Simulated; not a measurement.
# Gap against volume in cubic perovskite-type RbCaH3, size series (135 atoms)

The cell holds 135 atoms: 27 Rb, 27 Ca and 81 H. Cell: a = 13.542 Å, b = 13.543 Å, c = 13.541 Å, α = 90.0°, β = 90.0°, γ = 90.0°. It derives from RbCaH3 (cubic perovskite-type), repeated 3×3×3. The starting structure: Cubic perovskite-type RbCaH3 (cell 4.547, 4.547, 4.547, 90, 90, 90), 3 x 3 x 3 conventional cells; every coordinate displaced by a Gaussian of 0.05 Å.

Calculated with an electronic-structure code: Kohn-Sham DFT, r2SCAN, PAW (set soft_2), plane waves; cutoff 500 eV, Γ point, gaussian smearing of 0.05 eV. The relaxed cell was scaled evenly and the atoms were relaxed at each volume. The gap is that between the highest filled and the lowest empty Kohn-Sham level on the run's k-points.

```
volume (Å³/atom)  gap (eV)
          16.557               4.671
          17.293                   ?
          17.845               4.641
          18.397               4.624
          18.949               4.605
          19.501               4.585
```

Task: Fit a straight line in ln V to the rows given and interpolate to the withheld row.

Worked fit:

A volume deformation potential makes the spacing linear in u = ln(V/V0), with V0 = 18.397 Å³ the relaxed volume; v is the spacing.

```
u = ln(V/V0)  v (eV)
   -0.105361  4.6709
  -0.0304591  4.6405
           0  4.6237
   0.0295586  4.6051
   0.0582690   4.585
```

With n = 5: mean u = -0.00959841, mean v = 4.62504, Σ(u − ū)² = 0.015837, Σ(u − ū)(v − v̄) = -0.0082252. Slope b = -0.0082252 / 0.015837 = -0.51937; intercept a = v̄ − b ū = 4.6201.

At the withheld volume u = -0.06188, and v = a + b u.

Prediction at 17.293: 4.652 eV. The run gave 4.655 eV, so the fit is low by 0.0030 eV (0.065 % of the value).

The slope, -0.52 eV, says that the spacing narrows on expansion. Among the rows given, the largest miss of the fit is at 19.501, by 0.0048 eV (5.6 % of the range of the table).

Limits: The table spans 16 % in volume, wide for a linear law. Semilocal functionals tend to put gaps under measured ones. Only the Γ point is sampled. The mesh needn't hold the band edges.

Wall times in the study that this comes from, which may hold more runs than are used here (r2SCAN, RbCaH3, 135 atoms, k-mesh 1×1×1, cutoff 500 eV), all on 4 threads of Arm Neoverse V1, shared host:

| run | runs | wall time |
| --- | --- | --- |
| SCF and DOS | 1 | 1.9 min |
| relaxation of atoms | 5 | 2.6 to 3.4 min each |

[Logs are printed without paths, hosts, clocks, repeated set-up lines and the standing remarks that a program may print on its own settings, such as how far it seeks lower states.]

[Hosts, paths, dates, database ids (printed as entryN), source tags and the programs' standing remarks are cut or masked in the printed files.]
